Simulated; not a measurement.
# Optical response of a layer of HfTe2 (model structure)

Aim: how much light one layer of HfTe2 (model structure) absorbs, and at which energies. The structure is a model built here, which may or may not match a known phase.

Program: an electronic-structure code. Level of theory: DFT, PBE, plane-wave PAW, default files, scalar-relativistic, independent-particle optical response without local fields. Results are calculated unless marked as measured.

This is a report of a sequence of runs, with most program output left out.

**1. The starting structure**

The cell holds 3 atoms: 1 Hf and 2 Te. Its edges and angles: a = 3.894 Å, b = 3.894 Å, c = 30.842 Å, α = 90.0°, β = 90.0°, γ = 60.0°. All Ti replaced by Hf in a single layer of TiTe2. Vacuum lies along c. The height across the vacuum is the one that the program set for its solve, not the one typed.

**2. Relaxation**

The structure was built or cut out here, so it is relaxed before any spectrum is computed.

This step: DFT, PBE, plane-wave PAW, default files, scalar-relativistic, relaxation.

Input file input.yaml:

```yaml
crystal:
  lattice:
    - [3.89394839, 0.0, 0.0]
    - [1.9469742, 3.37225823, 0.0]
    - [0.0, 0.0, 19.4153488]
  atoms:
    - { symbol: Hf, position: [0.33333333, 0.33333333, 0.5] }
    - { symbol: Te, position: [0.0, 0.0, 0.59067824] }
    - { symbol: Te, position: [0.66666667, 0.66666667, 0.40932176] }
  periodic: [true, true, false]
kpoints:
  mp_grid: { grid: [8, 8, 1] }
scf:
  occupations: { method: fermi_dirac, width: 0.05 }
hamiltonian:
  xc: pbe
  pseudopotentials: { kind: paw }
output:
  forces: true
  stress: true
relax:
  f_tol: 0.02
  max_steps: 50
  cell: {}
```

Run with:

```
> dft run input.yaml --threads 4 --pin off --max-ram 8192MiB --backend cpu --events-out ev --progress --plain --runs-dir out
```

Run time: 11 s. Hardware: 4 threads of Arm Neoverse V2, shared host; peak memory 0.81 GiB; 43 s of CPU time.

With the open boundary the program solves in a cell lengthened to 30.8 Å along the normal; volumes below are of that cell.

Relaxation path:

```tsv
step	energy less that of the first step (eV)	largest force component (eV/Å)	volume (Å³)
1	0.0000	0.4459	405.00
2	0.0155	0.6962	417.41
3	-0.0404	0.0184	415.17
4	-0.0447	0.0037	422.20
5*	-0.0454	0.0039	422.20
```

Relaxation steps marked * repeat the geometry before them on a plane-wave basis chosen anew for their cell, so energy and pressure can jump there. Relaxation step 2 was tried and not accepted.

The run keeps the 12 symmetry operations that it works with, so distortions that break them were not tested.

```tsv
cell as run	before	after	change
a (Å)	3.894	3.976	+2.1 %
b (Å)	3.894	3.976	+2.1 %
```

The atoms that moved most (Å, along periodic axes as changes of fractional coordinates times the final cell, across vacuum about the mean position):

```tsv
atom	dx	dy	dz	length
Te2	0.000	0.000	0.011	0.011
Te3	0.000	0.000	-0.011	0.011
```

The relaxed structure:

```xyz
3
Lattice="3.9757 0.0000 0.0000 1.9879 3.4431 0.0000 0.0000 0.0000 30.8422" Properties=species:S:1:pos:R:3
Hf    1.9879    1.1477    9.7077
Te    0.0000    0.0000   11.4797
Te    3.9757    2.2954    7.9356
```

The relaxation ends with a largest force component of 0.0039 eV/Å.

**3. Ground state and bands**

First the ground state: is it a metal or has it a gap?

This step: DFT, PBE, plane-wave PAW, default files, scalar-relativistic, ground state.

The cell differs from the one that the last finished run ended in (c 30.842 → 18.540 Å).

Input file input.yaml:

```yaml
crystal:
  lattice:
    - [3.9757471343, -2.9e-09, 0.0]
    - [1.9878735697, 3.4430980158, 0.0]
    - [0.0, 0.0, 18.54]
  atoms:
    - { symbol: Hf, position: [0.3333333333, 0.3333333333, 0.5] }
    - { symbol: Te, position: [0.0, 0.0, 0.595579289] }
    - { symbol: Te, position: [0.6666666667, 0.6666666667, 0.404420711] }
kpoints:
  mp_grid: { grid: [8, 8, 1] }
  band_path:
    path:
      - [0.0, 0.0, 0.0]
      - [0.0, -0.5, 0.0]
      - [0.33333333, -0.33333333, 0.0]
      - [0.0, 0.0, 0.0]
    npoints: 20
scf:
  occupations: { method: fermi_dirac, width: 0.05 }
  n_extra_bands: 7
hamiltonian:
  xc: pbe
  pseudopotentials: { kind: paw }
output:
  forces: true
  stress: true
  populations: true
  write_bands: true
```

Run time: 4.1 s. Hardware: 4 threads; peak memory 0.68 GiB; 15 s of CPU time.

Numbers from this step:

* free energy: -29683.7357 eV
* Fermi energy: 0.9587 eV
* electrons: 58
* symmetry operations: 12
* gap on the path: 0 eV

There are states at the Fermi level within the smearing, so the occupations stay smeared and the carriers get a Drude term.

The electronic bands at the labelled points (eV, zero at the Fermi level; # counts the bands kept):

```tsv
point	#5	#6	#7	#8	#9	#10	#11	#12
Γ	-2.04	-1.40	0.33	0.33	0.92	0.92	1.00	3.76
halfway	-2.61	-1.97	-1.11	-0.85	0.40	2.05	2.06	3.27
M	-2.56	-2.18	-1.83	-1.06	0.01	2.40	2.45	3.53
halfway	-2.64	-2.42	-2.20	-1.90	0.92	2.28	2.35	3.50
K	-3.60	-2.49	-2.17	-2.17	1.53	2.06	2.06	3.79
halfway	-2.82	-2.07	-1.71	-1.08	1.03	1.50	2.44	3.13
Γ	-2.04	-1.40	0.33	0.33	0.92	0.92	1.00	3.76
```

**4. Spectrum**

With the density converged, the vertical transitions are summed over the zone.

This step: DFT, PBE, plane-wave PAW, default files, scalar-relativistic, independent-particle optical response without local fields.

input.yaml, the sections that differ from step 3:

```yaml
kpoints:
  mp_grid: { grid: [10, 10, 1] }
scf:
  occupations: { method: fermi_dirac, width: 0.1 }
output:
  optics:
    e_range: [0, 12]
    de: 0.05
    sigma: 0.15
    drude_damping: 0.1
    nscf_kmesh: { grid: [18, 18, 1] }
    bands: { spectra_wanted_up_to: 12 }
# crystal, hamiltonian: as in step 3
```

Wall time 72 s (4 threads); peak memory 1.5 GiB.

This step gave:

- strongest absorbance peak: 4.275 eV
- peak absorbance: 20.42 %
- bands summed: 82
- spectra valid up to: 18.47 eV
- program's estimate of the k-sum error in Im epsilon: 0.08 %
- electrons in the f-sum: 27.61

Table of absorbance of the free sheet, E ∥ x or y by photon energy; read off at these points:

```tsv
photon energy (eV)	absorbance of the free sheet, E ∥ x or y (%)
0.500	1.87
0.750	1.42
1.000	6.78
1.250	18.7
1.500	10.2
1.750	5.35
2.000	3.40
2.250	2.68
2.500	3.16
2.750	3.92
3.000	4.17
3.250	4.46
3.500	6.87
3.750	8.30
4.000	8.88
4.250	20.3
4.500	13.7
4.750	12.6
5.000	14.7
5.250	16.7
5.300	16.8
5.500	12.8
5.750	14.7
5.850	15.5
6.000	14.3
6.250	9.79
6.500	9.92
6.750	11.4
7.000	11.7
7.150	12.4
7.250	11.8
7.500	10.7
7.750	12.3
8.000	11.1
8.250	9.25
8.500	9.12
8.750	9.41
9.000	7.97
9.250	9.34
9.500	9.54
9.750	8.88
10.000	6.90
10.250	6.57
10.500	6.78
10.750	5.89
11.000	5.88
11.250	5.36
11.500	5.43
11.750	5.52
12.000	4.75
```

The Im polarisability per area, E ∥ x or y has structure finer than the step of the table below, so its rows give means over 0.5 eV, whole bins alone (the curve runs from 0.3 to 12 eV). Peaks (eV: height): 1.25: 29.3, 4.25: 9.56.

Im polarisability per area, E ∥ x or y against photon energy; means over each step:

```tsv
photon energy (eV)	Im polarisability per area, E ∥ x or y (Å)
1.0	14.1
1.5	14.4
2.0	2.99
2.5	2.07
3.0	2.28
3.5	3.26
4.0	5.11
4.5	6.38
5.0	5.43
5.5	4.78
6.0	4.18
6.5	2.74
7.0	3.01
7.5	2.64
8.0	2.45
8.5	1.88
9.0	1.65
9.5	1.74
10.0	1.22
10.5	1.06
11.0	0.874
11.5	0.785
```

Re polarisability per area, E ∥ x or y against photon energy:

```tsv
photon energy (eV)	Re polarisability per area, E ∥ x or y (Å)
0.5	-5.16
1.0	19.0
1.5	-9.38
2.0	-2.53
2.5	1.04
3.0	2.03
3.5	3.74
4.0	5.14
4.5	-0.841
5.0	0.519
5.5	-1.64
6.0	-2.11
6.5	-0.882
7.0	-1.02
7.5	-1.13
8.0	-1.84
8.5	-1.46
9.0	-1.47
9.5	-1.48
10.0	-1.62
10.5	-1.42
11.0	-1.25
11.5	-1.13
12.0	-1.20
```

**5. What came out**

| Property | Result |
| --- | --- |
| gap on the path | 0 eV |
| strongest absorbance peak | 4.27 eV |
| peak absorbance | 20.4 % |

**Reading.** At this level (PBE, independent particles) the HfTe2 sheet is metallic or nearly so and absorbs 2.7 % of green light at normal incidence. In the base run the highest peak of the absorbance, the carriers’ rise at the lowest energies apart, is 20.4 % of normally incident light, at 4.27 eV (E ∥ x, up to 12 eV). The carriers' damping of 0.1 eV is typed, not computed; it shapes the response at the lowest energies. Spin-orbit coupling is left out although heavy atoms are present. In the base run the cell is 18.5 Å high, and the in-plane polarisability is (ε − 1) times that height over 4π; a run in another cell uses its own height. The Fermi-Dirac width of 0.1 eV acts as an electron temperature of 1200 K in the carriers' term.

[Logs are printed without paths, hosts, clocks, repeated set-up lines and the standing remarks that a program may print on its own settings, such as how far it seeks lower states.]

[Hosts, paths, dates, database ids (printed as entryN), source tags and the programs' standing remarks are cut or masked in the printed files.]
